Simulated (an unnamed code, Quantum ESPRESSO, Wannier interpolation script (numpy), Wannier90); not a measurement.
# Ta: spin Hall conductivity from Wannier functions, part 2 of 3

Aim: the intrinsic spin Hall conductivity of Ta and its change with filling.

Quantum ESPRESSO and Wannier90; PBE, plane waves, spinors with spin–orbit coupling; Wannier interpolation.

So far. Step 2 (SCF on spinors): The run, held to time reversal, converged; its Fermi energy lies at 18.49 eV on this program's zero.

## Step 7: Check of the interpolation

Level of this step: PBE plane-wave DFT on spinors with spin-orbit coupling, PseudoDojo norm-conserving fully relativistic potentials; Wannier interpolation (Wannier90).

Before any sum the model is held against the path.

The input, w.win:

```
(the same file with)
geninterp = true
```

On the command line:

```
$ OMP_NUM_THREADS=1 postw90.x w > geninterp.out
```

Log:

```text
[excerpt: banners, tables of k-points and intermediate centres left out]
                                    SYSTEM
                                    ------
                              Lattice Vectors (Ang)
                    a_1    -1.651280   1.651280   1.651280
                    a_2     1.651280  -1.651280   1.651280
                    a_3     1.651280   1.651280  -1.651280
                   Unit Cell Volume:      18.01035  (Ang^3)
                        Reciprocal-Space Vectors (Ang^-1)
                    b_1    -0.000000   1.902520   1.902520
                    b_2     1.902520  -0.000000   1.902520
                    b_3     1.902520   1.902520  -0.000000
 *----------------------------------------------------------------------------*
 |   Site       Fractional Coordinate          Cartesian Coordinate (Ang)     |
 +----------------------------------------------------------------------------+
 | ta   1   0.00000   0.00000   0.00000   |    0.00000   0.00000   0.00000    |
 *----------------------------------------------------------------------------*
 *-------------------------------- POSTW90 -----------------------------------*
 |  Number of Wannier Functions               :                18             |
 |  Number of electrons per state             :                 1             |
 |  Scissor shift applied to conduction bands :             0.000             |
 |  Number of valence bands                   :       not defined             |
 |  Fermi energy (eV)                         :             0.000             |
 |  Output verbosity (1=low, 5=high)          :                 1             |
 |  Timing Level (1=low, 5=high)              :                 1             |
 |  Optimisation (0=memory, 3=speed)          :                 3             |
[... cut ...]
 |  Global interpolation k-points defined     :                 F             |
 *----------------------------------------------------------------------------*
 *----------------------------------------------------------------------------*
 *------------------------Generic Band Interpolation--------------------------*
 |  Compute Properties at given k-points      :                 T             |
 |  Calculate band gradients                  :                 F             |
 |  Write data into a single file             :                 T             |
 *----------------------------------------------------------------------------*
 *---------------------------------- K-MESH ----------------------------------*
 +----------------------------------------------------------------------------+
 |                    Distance to Nearest-Neighbour Shells                    |
 |                    ------------------------------------                    |
 |          Shell             Distance (Ang^-1)          Multiplicity         |
 |          -----             -----------------          ------------         |
 +----------------------------------------------------------------------------+
 | The b-vectors are chosen automatically                                     |
 | The following shells are used:                       1                     |
 +----------------------------------------------------------------------------+
 |                        Shell   # Nearest-Neighbours                        |
 |                        -----   --------------------                        |
 |                          1              12                                 |
 +----------------------------------------------------------------------------+
 | Completeness relation is fully satisfied [Eq. (B1), PRB 56, 12847 (1997)]  |
 +----------------------------------------------------------------------------+
 |                  b_k Vectors (Ang^-1) and Weights (Ang^2)                  |
 |                  ----------------------------------------                  |
 |            No.         b_k(x)      b_k(y)      b_k(z)        w_b           |
 |            ---        --------------------------------     --------        |
 +----------------------------------------------------------------------------+
 |                           b_k Directions (Ang^-1)                          |
 |                           -----------------------                          |
 |            No.           x           y           z                         |
 |            ---        --------------------------------                     |
 +----------------------------------------------------------------------------+
 Reading restart information from file w.chk :
 written on   at 19:21:23 ... done
 *---------------------------------------------------------------------------*
 |                      Generic Band Interpolation routines                  |
 *---------------------------------------------------------------------------*
 |                                All done.                                  |
 *---------------------------------------------------------------------------*
 All done: postw90 exiting
```

Hardware: 1 MPI rank of Arm Neoverse N1, shared host.

Wannier model against the run's bands. The electronic bands at the labelled points (eV, zero at the Fermi level; # counts the bands kept):

```csv
point,#1,#2,#3,#4,#5,#6,#7,#8
Γ,-7.92,-7.92,0.56,0.56,0.56,0.56,0.98,0.98
halfway,-3.66,-3.66,-1.03,-1.03,1.00,1.00,1.45,1.45
H,-3.83,-3.83,-3.83,-3.83,6.72,6.72,6.72,6.72
halfway,-2.96,-2.96,-1.95,-1.95,1.02,1.02,1.89,1.89
N,-4.40,-4.40,-1.57,-1.57,1.46,1.46,3.94,3.94
halfway,-5.65,-5.65,-0.58,-0.58,-0.18,-0.18,3.33,3.33
Γ,-7.92,-7.92,0.56,0.56,0.56,0.56,0.98,0.98
halfway,-4.60,-4.60,-1.11,-1.11,-1.00,-1.00,3.94,3.94
P,-1.71,-1.71,-1.10,-1.10,-1.10,-1.10,5.14,5.14
halfway,-1.89,-1.89,-1.63,-1.63,-1.57,-1.57,4.30,4.30
H,-3.83,-3.83,-3.83,-3.83,6.72,6.72,6.72,6.72
```

The same for DFT:

| point | #1 | #2 | #3 | #4 | #5 | #6 | #7 | #8 |
| --- | --- | --- | --- | --- | --- | --- | --- | --- |
| Γ | -7.92 | -7.92 | 0.56 | 0.56 | 0.56 | 0.56 | 0.98 | 0.98 |
| H | -3.83 | -3.83 | -3.83 | -3.83 | 6.65 | 6.65 | 6.65 | 6.65 |
| N | -4.40 | -4.40 | -1.57 | -1.57 | 1.46 | 1.46 | 3.88 | 3.88 |
| Γ | -7.92 | -7.92 | 0.56 | 0.56 | 0.56 | 0.56 | 0.98 | 0.98 |
| P | -1.71 | -1.71 | -1.07 | -1.07 | -1.07 | -1.07 | 5.10 | 5.10 |
| H | -3.83 | -3.83 | -3.83 | -3.83 | 6.65 | 6.65 | 6.65 | 6.65 |

Numbers from this step:

* miss along the path near the Fermi energy, r.m.s.: 0.0176 eV
* miss along the path near the Fermi energy, largest: 0.0586 eV

## Step 8: Sums over the zone

The spin Berry curvature peaks sharply where spin–orbit coupling splits states near the Fermi energy, so the sum is repeated on finer meshes, and a temperature smooths the occupation step.

A script takes Wannier90's subspace and gauge as they are, with no iterations of its own, and reads the exact spin matrices. Pairs of states closer than 0.02 eV are damped in the spin and orbital sums (the key broadening serves the optics alone). Meshes are rounded to multiples of the Wannier mesh, and the results are averaged over the point group, which imposes its zeros and equalities. 

The input, berry.in:

```
seed = w
model = wannier90
reduce_mesh = true
fermi_energy = 18.48817
temperature = 300
threads = 4
electrons = 5
meshes = 42 42 42  90 90 90  132 132 132
outer_window = 10.36 58.65
frozen_window = 10.36 21.49
broadening = 0.2
```

On the command line:

```
$ python berry.py berry.in
```

Log:

```text
Wannier interpolation of Berry-phase quantities

 bands 38, functions 18, k-points 216 (6 6 6), neighbours 12
 states in the outer window: 32 to 36; frozen: 4 to 10
 subspace: Omega_I = 17.9579 A^2 [...]; least singular value of the projections 3.56e-02; [...]; share on the trial orbitals 0.9626
 total spread 30.8314 A^2
   n      centre (A)                     spread (A^2)
   1    0.0000    0.0000    0.0000     2.2108
   2    0.0000    0.0000    0.0000     2.2108
   3    0.0000    0.0000    0.0000     2.4149
   4    0.0000    0.0000    0.0000     2.4149
   5    0.0000    0.0000    0.0000     2.4150
   6    0.0000    0.0000    0.0000     2.4150
[...]
sums are averaged over 96 operations of the point group (48 with time reversal)
 Fermi level of the model for 5 electrons at 300 K: 18.4209 eV (-67 meV from the typed one)
 model ready after 7 s

 anomalous Hall conductivity at the Fermi level (S/cm)
   mesh            T = 0: yz          zx          xy    |  T: yz          zx          xy       seconds   points summed
   42   42   42          0.0         0.0         0.0  |         0.0         0.0         0.0      22.0     74088
   90   90   90          0.0         0.0         0.0  |         0.0         0.0         0.0       7.9     25920
  132  132  132          0.0         0.0         0.0  |         0.0         0.0         0.0      20.8     70848
 mesh 42 42 42: spin Hall z:xy x:yz y:zx    -119.5    -119.5    -119.5; orbital    4115.8    4115.8    4115.8; Nernst   0.000   0.000   0.000
 mesh 90 90 90: spin Hall z:xy x:yz y:zx    -119.1    -119.1    -119.1; orbital    4115.7    4115.7    4115.7; Nernst   0.000   0.000   0.000
 mesh 132 132 132: spin Hall z:xy x:yz y:zx    -119.5    -119.5    -119.5; orbital    4115.5    4115.5    4115.5; Nernst   0.000   0.000   0.000
 largest part removed by the averaging on the shifted mesh 42 42 42 (noise of model and mesh): ahc 0, shc 9, ohc 8

 at the Fermi level, T = 300 K: states below 5.000, density of states 1.327 /eV a cell
[...]
plasma energies xx yy zz (eV):    8.690    8.690    8.690
[...]
spin Hall conductivity ((hbar/e) S/cm); rows current, columns field
   x         0.0        0.0        0.0
             0.0        0.0     -119.5
             0.0      119.5        0.0
   y         0.0        0.0      119.5
             0.0        0.0        0.0
          -119.5        0.0        0.0
   z         0.0     -119.5        0.0
           119.5        0.0        0.0
             0.0        0.0        0.0
 orbital (atom-centred) Hall conductivity ((hbar/e) S/cm); rows current, columns field
   x         0.0        0.0        0.0
             0.0        0.0     4115.5
             0.0    -4115.5        0.0
   y         0.0        0.0    -4115.5
             0.0        0.0        0.0
          4115.5        0.0        0.0
   z         0.0     4115.5        0.0
         -4115.5        0.0        0.0
             0.0        0.0        0.0
[...]
done after 58 s
```

It took 59 s on 4 threads; peak memory 0.33 GiB; 3.7 min of CPU time.

Counting electrons on the dense mesh moves the Fermi energy by -67 meV from the typed one; the mesh and smearing of the self-consistent run and the miss of the model all enter. All sums of the script use the moved value.

The model follows the run's bands within 1.5 eV of the Fermi energy to 18 meV r.m.s. and 59 meV at worst, inside the 50 and 400 meV that were set as limits.

On the meshes from coarse to fine the spin Hall component z:xy at 300 K reads -120, -119 and -120 (hbar/e) S/cm. The last step changes it by under 1 %, so at the Fermi energy the sum has settled for this model.

T = 300 K, mesh [132, 132, 132]. Table of spin Hall conductivity, z:xy = x:yz = y:zx by shift of the Fermi energy, zero at the neutral filling:

shift of the Fermi energy (eV), spin Hall conductivity, z:xy = x:yz = y:zx ((hbar/e) S/cm) and a bar from the least value:
```
    -1.50        563 ##############################
    -1.35        420 ###########################
    -1.20         42 ####################
    -1.05       -221 ################
    -0.95       -270 ###############
    -0.80       -296 ##############
    -0.65       -367 #############
    -0.50       -464 ###########
    -0.35       -229 ################
    -0.20       -107 ##################
    -0.05       -109 ##################
     0.00       -120 ##################
     0.05       -133 #################
     0.20       -198 ################
     0.35       -309 ##############
     0.50       -493 ###########
     0.65       -780 #####
     0.80       -931 ###
     0.95      -1034 #
     1.05      -1079 
     1.20      -1033 #
     1.35       -978 ##
     1.50       -937 ###
```

The orbital current is built from atom-centred L of all projected shells; its size, and at times its sign, hang on that choice and on the model.

T = 300 K, mesh [132, 132, 132]. Orbital Hall conductivity, z:xy = x:yz = y:zx against shift of the Fermi energy, zero at the neutral filling:

shift of the Fermi energy (eV), orbital Hall conductivity, z:xy = x:yz = y:zx ((hbar/e) S/cm) and a bar from the least value:
```
    -1.50       3471 ########
    -1.40       3261 ###
    -1.35       3180 #
    -1.25       3127 
    -1.20       3144 
    -1.10       3215 ##
    -1.00       3294 ####
    -0.95       3336 #####
    -0.85       3422 #######
    -0.75       3505 #########
    -0.70       3545 #########
    -0.60       3620 ###########
    -0.55       3658 ############
    -0.45       3722 #############
    -0.35       3732 ##############
    -0.30       3762 ##############
    -0.20       3880 #################
    -0.10       4006 ####################
    -0.05       4063 #####################
     0.00       4116 ######################
     0.05       4165 ########################
     0.10       4212 #########################
     0.20       4294 ##########################
     0.30       4360 ############################
     0.35       4386 #############################
     0.45       4419 #############################
     0.55       4407 #############################
     0.60       4379 ############################
     0.70       4403 #############################
     0.75       4425 #############################
     0.85       4437 ##############################
     0.95       4440 ##############################
     1.00       4441 ##############################
     1.10       4444 ##############################
     1.20       4449 ##############################
     1.25       4451 ##############################
     1.35       4448 ##############################
     1.40       4444 ##############################
     1.50       4428 #############################
```

Lorentzian half width 0.2 eV; sound only where both levels lie in the frozen window. The interband conductivity, Re xx = Re yy = Re zz by photon energy:

photon energy (eV), interband conductivity, Re xx = Re yy = Re zz (S/cm) and a bar:
```
    0.000        831 
    0.200        815 
    0.400        754 
    0.600        801 
    0.800        935 
    1.000       1157 #
    1.200       1444 ##
    1.400       1694 ##
    1.600       1871 ##
    1.800       2056 ###
    2.000       2419 ####
    2.200       3032 #####
    2.400       3796 #######
    2.600       4634 ########
    2.800       5466 ##########
    3.000       6175 ############
    3.200       6730 #############
    3.400       7086 ##############
    3.600       7236 ##############
    3.800       7280 ##############
    4.000       7271 ##############
    4.200       7320 ##############
    4.400       7551 ###############
    4.600       8042 ################
    4.800       9096 ##################
    5.000      10836 ######################
    5.200      12897 ##########################
    5.400      14554 ##############################
    5.600      13770 ############################
    5.800      11544 #######################
    6.000       9381 ###################
```

(Continued in part 3 of 3.)

[Logs and program files are shortened in this print: banners, set-up blocks, solver, clock and traceback lines can be left out without a mark of their own.]

[Logs are printed without paths, hosts, clocks, repeated set-up lines and the standing remarks that a program may print on its own settings, such as how far it seeks lower states.]

[Hosts, paths, dates, database ids (printed as entryN), source tags and the programs' standing remarks are cut or masked in the printed files.]

[Where a cell is said to come from a database of computed structures, the database is the Materials Project.]

[Lattice constants of own cells that a recipe calls measured were typed without a cited source.]

[This study's Quantum ESPRESSO runs used version 7.5.]
